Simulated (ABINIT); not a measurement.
# PbI2 (P-3m1): G0W0 with ABINIT, start to end

Wanted: ground state, empty states, screening and self-energy for PbI2 (P-3m1).

Calculated with ABINIT 10.8.3; PBE and many-body steps on it, plane waves.

Most raw output is cut from this account.

**1. The structure**

It takes space group P-3m1 (No. 164, trigonal). The conventional cell has a = 4.555 Å, b = 4.555 Å, c = 6.977 Å, α = 90.00°, β = 90.00°, γ = 120.00°. Nearest to Pb lie 6 I at 3.21 Å. I has 3 Pb at 3.21 Å nearest. Farther neighbours and most contacts between anions are not listed.

The cell and positions come from the Crystallography Open Database and are kept as given unless a step says otherwise. Spin-orbit coupling is left out unless a step names it.

**2. Ground state**

This step: ABINIT 10.8.3; DFT, PBE, plane waves, norm-conserving pseudopotentials.

The ground-state density comes first.

The input, run.abi:

```
acell 3*1.0 Angstrom
rprim 
  4.554999999978 0.000000000005 0.000000000000
  -2.277499999993 3.944745714217 0.000000000000
  0.000000000000 0.000000000000 6.977000000000
ntypat 2
znucl 82 53
natom 3
typat 1 2 2
xred 
  0.000000000000 0.000000000000 0.000000000000
  0.333333333333 0.666666666667 0.265000000000
  0.666666666667 0.333333333333 0.735000000000
pp_dirpath "pseudos"
pseudos "Pb.upf, I.upf"
ecut 34
ngkpt 6 6 4
nshiftk 1
shiftk 0 0 0
kptopt 1
chksymbreak 0
nband 41
occopt 1
tolvrs 1e-10
nstep 60
prtwf 0
optforces 0
optstress 0
indata_prefix "in"
outdata_prefix "out"
tmpdata_prefix "tmp"
```

The run is started by

```console
$ OMP_NUM_THREADS=1 mpirun -n 8 abinit run.abi > log
```

Wall time 92 s (8 MPI ranks of AMD EPYC 7R43, shared host); peak memory 0.96 GiB; 12 min of CPU time.

This step gave:

| Quantity | Value |
| --- | --- |
| total energy | -22718.9286 eV |
| gap | 2.233 eV |
| k of the valence top | 0, 0, 0.5 |
| k of the conduction bottom | 0, 0, 0.5 |
| least direct gap | 2.233 eV |

The gap is direct, at (0.000, 0.000, 0.500).

**3. Bands along the symmetry lines**

Levels along a band path, at the cheap level, show where the edges lie and whether the meshes to come will hold them.

The input, run.abi:

```
acell 3*1.0 Angstrom
rprim 
  4.554999999978 0.000000000005 0.000000000000
  -2.277499999993 3.944745714217 0.000000000000
  0.000000000000 0.000000000000 6.977000000000
ntypat 2
znucl 82 53
natom 3
typat 1 2 2
xred 
  0.000000000000 0.000000000000 0.000000000000
  0.333333333333 0.666666666667 0.265000000000
  0.666666666667 0.333333333333 0.735000000000
pp_dirpath "pseudos"
pseudos "Pb.upf, I.upf"
ecut 34
iscf -2
irdden 1
kptopt 0
nkpt 75
kpt 
  0.00000000 0.00000000 0.00000000
  0.06250000 0.00000000 0.00000000
  0.12500000 0.00000000 0.00000000
  0.18750000 0.00000000 0.00000000
  0.25000000 0.00000000 0.00000000
  0.31250000 0.00000000 0.00000000
  0.37500000 0.00000000 0.00000000
  0.43750000 0.00000000 0.00000000
  0.50000000 0.00000000 0.00000000
  0.47916667 0.04166667 0.00000000
  0.45833333 0.08333333 0.00000000
  0.43750000 0.12500000 0.00000000
  0.41666666 0.16666666 0.00000000
  0.39583333 0.20833333 0.00000000
  0.37500000 0.25000000 0.00000000
  0.35416666 0.29166666 0.00000000
  0.33333333 0.33333333 0.00000000
  0.29166666 0.29166666 0.00000000
  0.25000000 0.25000000 0.00000000
  0.20833333 0.20833333 0.00000000
  0.16666666 0.16666666 0.00000000
  0.12500000 0.12500000 0.00000000
  0.08333333 0.08333333 0.00000000
  0.04166667 0.04166667 0.00000000
  0.00000000 0.00000000 0.00000000
  0.00000000 0.00000000 0.06250000
  0.00000000 0.00000000 0.12500000
  0.00000000 0.00000000 0.18750000
  0.00000000 0.00000000 0.25000000
  0.00000000 0.00000000 0.31250000
  0.00000000 0.00000000 0.37500000
  0.00000000 0.00000000 0.43750000
  0.00000000 0.00000000 0.50000000
  0.06250000 0.00000000 0.50000000
  0.12500000 0.00000000 0.50000000
  0.18750000 0.00000000 0.50000000
  0.25000000 0.00000000 0.50000000
  0.31250000 0.00000000 0.50000000
  0.37500000 0.00000000 0.50000000
  0.43750000 0.00000000 0.50000000
  0.50000000 0.00000000 0.50000000
  0.47916667 0.04166667 0.50000000
  0.45833333 0.08333333 0.50000000
  0.43750000 0.12500000 0.50000000
  0.41666666 0.16666666 0.50000000
  0.39583333 0.20833333 0.50000000
  0.37500000 0.25000000 0.50000000
  0.35416666 0.29166666 0.50000000
  0.33333333 0.33333333 0.50000000
  0.29166666 0.29166666 0.50000000
  0.25000000 0.25000000 0.50000000
  0.20833333 0.20833333 0.50000000
  0.16666666 0.16666666 0.50000000
  0.12500000 0.12500000 0.50000000
  0.08333333 0.08333333 0.50000000
  0.04166667 0.04166667 0.50000000
  0.00000000 0.00000000 0.50000000
  0.50000000 0.00000000 0.50000000
  0.50000000 0.00000000 0.43750000
  0.50000000 0.00000000 0.37500000
  0.50000000 0.00000000 0.31250000
  0.50000000 0.00000000 0.25000000
  0.50000000 0.00000000 0.18750000
  0.50000000 0.00000000 0.12500000
  0.50000000 0.00000000 0.06250000
  0.50000000 -0.00000000 0.00000000
  0.33333333 0.33333333 0.50000000
  0.33333333 0.33333333 0.43750000
  0.33333333 0.33333333 0.37500000
  0.33333333 0.33333333 0.31250000
  0.33333333 0.33333333 0.25000000
  0.33333333 0.33333333 0.18750000
  0.33333333 0.33333333 0.12500000
  0.33333333 0.33333333 0.06250000
  0.33333333 0.33333333 0.00000000
istwfk *1
nband 43
nbdbuf 2
tolwfr 1e-08
nstep 40
prtwf 0
prtvol 0
indata_prefix "in"
outdata_prefix "out"
tmpdata_prefix "tmp"
```

It took 1.7 min on 8 MPI ranks; peak memory 1.1 GiB.

Numbers from this step:

```yaml
gap: 2.233 eV
k_of_the_valence_top: 0, 0, 0.5
k_of_the_conduction_bottom: 0, 0, 0.5
least_direct_gap: 2.233 eV
```

The gap is 2.233 eV, as in the run before at this level.

Electronic bands along the path, in eV, zero at the top of the highest filled band:

| point | band 33 | band 34 | band 35 | band 36 | band 37 | band 38 | band 39 | band 40 |
| --- | --- | --- | --- | --- | --- | --- | --- | --- |
| Γ | -1.02 | -0.93 | -0.93 | -0.71 | 2.48 | 3.38 | 3.38 | 6.42 |
| halfway | -1.71 | -0.76 | -0.73 | -0.23 | 2.85 | 3.65 | 3.75 | 5.90 |
| M | -2.09 | -1.56 | -0.78 | -0.38 | 2.89 | 3.72 | 4.76 | 5.13 |
| halfway | -2.29 | -1.50 | -1.30 | -0.50 | 3.61 | 3.98 | 4.69 | 5.60 |
| K | -2.31 | -1.61 | -1.61 | -0.69 | 4.32 | 4.32 | 4.60 | 6.47 |
| halfway | -1.38 | -1.31 | -0.73 | -0.27 | 3.35 | 3.54 | 3.87 | 6.18 |
| Γ | -1.02 | -0.93 | -0.93 | -0.71 | 2.48 | 3.38 | 3.38 | 6.42 |
| halfway | -1.11 | -0.82 | -0.82 | -0.27 | 2.36 | 3.28 | 3.28 | 6.56 |
| A | -1.16 | -0.76 | -0.76 | 0.00 | 2.23 | 3.19 | 3.19 | 6.47 |
| halfway | -1.54 | -1.35 | -0.97 | -0.44 | 3.17 | 3.79 | 4.03 | 6.12 |
| L | -1.73 | -1.34 | -1.14 | -0.66 | 3.25 | 3.77 | 4.17 | 5.85 |
| halfway | -2.20 | -0.93 | -0.85 | -0.39 | 3.39 | 3.70 | 3.99 | 6.40 |
| H | -2.66 | -0.77 | -0.77 | -0.08 | 3.39 | 3.39 | 4.19 | 7.10 |
| halfway | -1.77 | -1.18 | -1.07 | -0.21 | 3.19 | 3.89 | 4.07 | 6.21 |
| A | -1.16 | -0.76 | -0.76 | 0.00 | 2.23 | 3.19 | 3.19 | 6.47 |
| jump to L | -1.73 | -1.34 | -1.14 | -0.66 | 3.25 | 3.77 | 4.17 | 5.85 |
| halfway | -2.00 | -1.13 | -0.95 | -0.73 | 3.12 | 3.94 | 4.19 | 5.47 |
| M | -2.09 | -1.56 | -0.78 | -0.38 | 2.89 | 3.72 | 4.76 | 5.13 |
| jump to H | -2.66 | -0.77 | -0.77 | -0.08 | 3.39 | 3.39 | 4.19 | 7.10 |
| halfway | -2.51 | -1.16 | -1.16 | -0.37 | 3.84 | 3.84 | 4.40 | 6.70 |
| K | -2.31 | -1.61 | -1.61 | -0.69 | 4.32 | 4.32 | 4.60 | 6.47 |

**4. Empty states on the mesh, 3×3×2 mesh, 925 bands**

The sums over transitions need many empty states on a uniform mesh; this step solves for them.

The input, run.abi:

```
acell 3*1.0 Angstrom
rprim 
  4.554999999978 0.000000000005 0.000000000000
  -2.277499999993 3.944745714217 0.000000000000
  0.000000000000 0.000000000000 6.977000000000
ntypat 2
znucl 82 53
natom 3
typat 1 2 2
xred 
  0.000000000000 0.000000000000 0.000000000000
  0.333333333333 0.666666666667 0.265000000000
  0.666666666667 0.333333333333 0.735000000000
pp_dirpath "pseudos"
pseudos "Pb.upf, I.upf"
ecut 34
ngkpt 3 3 2
nshiftk 1
shiftk 0 0 0
kptopt 1
chksymbreak 0
iscf -2
irdden 1
istwfk *1
nband 925
nbdbuf 84
tolwfr 1e-09
nstep 60
prtvol 0
indata_prefix "in"
outdata_prefix "out"
tmpdata_prefix "tmp"
```

The job ended after 22 min (8 MPI ranks; peak memory 1.7 GiB; 3 h of CPU time).

This step gave:

| Item | Value |
| --- | --- |
| gap | 2.233 eV |
| k of the valence top | 0, 0, 0.5 |
| k of the conduction bottom | 0, 0, 0.5 |
| least direct gap | 2.233 eV |
| k points computed | 6 |
| lowest point of the top converged band, above the valence top | 190.6005 eV |

On this mesh the gap is 2.233 eV.

**5. Screening, 3×3×2 mesh, 364 bands, screening to 176.9 eV**

The RPA dielectric matrix is built and inverted for each q.

This step: RPA screening on PBE, plane waves, norm-conserving pseudopotentials.

run.abi: that of step 4 with these lines changed.

```diff
@@ -21,10 +21,11 @@
 chksymbreak 0
-iscf -2
-irdden 1
 istwfk *1
-nband 925
-nbdbuf 84
-tolwfr 1e-09
-nstep 60
-prtvol 0
+occopt 1
+irdwfk 1
+optdriver 3
+nband 364
+ecuteps 6.5
+inclvkb 2
+awtr 1
+symchi 1
 indata_prefix "in"
```

The job ended after 2.8 min (8 MPI ranks; peak memory 4 GiB; 23 min of CPU time).

This step gave:

```
ε∞ with local fields, on this mesh, along the program's q direction : 6.084
the same without local fields                                       : 7.554
plasma frequency                                                    : 28.14 eV
plane waves in the screening matrix                                 : 651
```

Local fields lower ε∞ by 19 %. On a Γ-centred mesh this coarse the value itself is usually too large, while a short band sum pulls it down.

**6. Self-energy, 3×3×2 mesh, 364 bands, screening to 176.9 eV**

The self-energy is evaluated for the states that the input lists, and the levels follow from it, in one-shot runs by the linearised quasiparticle equation.

This step: G0W0 on PBE, plane waves, norm-conserving pseudopotentials.

run.abi: that of step 5 with these lines changed.

```diff
@@ -24,8 +24,17 @@
 irdwfk 1
-optdriver 3
+optdriver 4
 nband 364
+gwcalctyp 0
+ecutsigx 34
+symsigma 1
+nkptgw 2
+kptgw 
+  0.0000000000 0.0000000000 0.5000000000
+  0.0000000000 0.0000000000 0.0000000000
+bdgw 
+  34 39
+  34 39
 ecuteps 6.5
-inclvkb 2
-awtr 1
-symchi 1
+irdscr 1
+ppmodel 1
 indata_prefix "in"
```

The job ended after 73 s (8 MPI ranks; peak memory 3.9 GiB).

Numbers from this step:

* G0W0 gap on the points computed: 3.120 eV
* starting gap on the mesh: 2.233 eV
* k of the valence top: 0, 0, 0.5
* k of the conduction bottom: 0, 0, 0.5
* Z at the valence top: 0.803
* Z at the conduction bottom: 0.824
* least direct G0W0 gap on the computed points: 3.120 eV

The gap on the mesh goes from 2.23 eV to 3.12 eV, a correction of +0.89 eV.

Limits: finite bands, cutoff and mesh; no spin-orbit coupling; coarse k mesh. v1 is the top filled band, c1 the lowest empty one. The levels before and after the correction (eV, zero at the valence-band top of each column):

```
           conduction bottom  valence top
Kohn-Sham               2.23         0.00
     G0W0               3.12         0.00
```

|  | level | energy (eV) |
| --- | --- | --- |
| Kohn-Sham | (0 0 0.5) v3-v2 | -0.757 |
| Kohn-Sham | (0 0 0.5) v1 | 0.000 |
| Kohn-Sham | (0 0 0.5) c1 | 2.233 |
| Kohn-Sham | (0 0 0.5) c2-c3 | 3.194 |
| G0W0 | (0 0 0.5) v3-v2 | -0.927 |
| G0W0 | (0 0 0.5) v1 | 0.000 |
| G0W0 | (0 0 0.5) c1 | 3.120 |
| G0W0 | (0 0 0.5) c2-c3 | 4.187 |

**7. Where the time went**

Times are wall times on 8 MPI ranks of AMD EPYC 7R43, shared host, good to a factor of about two.

```csv
step,time,share,memory (GiB)
ground state,92 s,5 %,0.96
bands along the symmetry lines,1.7 min,6 %,1.1
empty states on the mesh,22 min,75 %,1.7
screening,2.8 min,10 %,4.0
self-energy,73 s,4 %,3.9
```

**8. Outcome**

```yaml
pbe_gap: 2.23 eV, direct
g0w0_gap_on_the_mesh: 3.12 eV
gw_settings: 3×3×2 mesh, 364 bands, screening to 176.9 eV, Godby-Needs plasmon pole
known_limits: not at the basis limit; no spin-orbit coupling; coarse k mesh
```

What this shows: G0W0 moves the gap on the mesh from 2.23 eV to 3.12 eV (+0.89 eV), with Z of 0.80 and 0.82 at the edges. Local fields lower the RPA ε∞ on this mesh from 7.55 to 6.08; a Γ-centred mesh this coarse tends to raise both, most where the direct gap is narrow, while a short band sum lowers them. Only 2 of the mesh's irreducible points were corrected, so a valley elsewhere could overtake. The dearest step here is «empty states on the mesh». Bands and cutoff are finite, so the gap is not at the basis limit. The miss can reach some tenths of an eV and take either sign; the mesh is an error of its own. In the G0W0 run levels were corrected at 2 k points alone, so a gap called «on the mesh» is the least over those, and an edge elsewhere would be missed. The 3×3×2 mesh is coarse for this cell, which bears on the long-range parts of exchange and screening. Where an edge is built on 6p states of lead, bismuth or thallium, scalar-relativistic gaps usually stand too wide, by a few tenths to over one eV. The many-body steps are scalar-relativistic: spin-orbit coupling is not in them.

[Paths, hosts, dates, memory and timing lines, banners, echoed tables and standing remarks are left out of the program output.]

[Logs are printed without paths, hosts, clocks, repeated set-up lines and the standing remarks that a program may print on its own settings, such as how far it seeks lower states.]

[Runs of the session that timed out or met a known fault of the program may be left out.]

[Hosts, paths, dates, database ids (printed as entryN), source tags and the programs' standing remarks are cut or masked in the printed files.]

[G0W0 gaps are taken among the corrected bands and points alone; a level outside them can change the order at an edge.]

[Where the unnamed code stands beside ABINIT at settings called matched, ABINIT's density can come from a denser mesh and the files from another edition; pairs whose starting gaps differed by over 0.03 eV were left out, so agreement reads better than it is.]
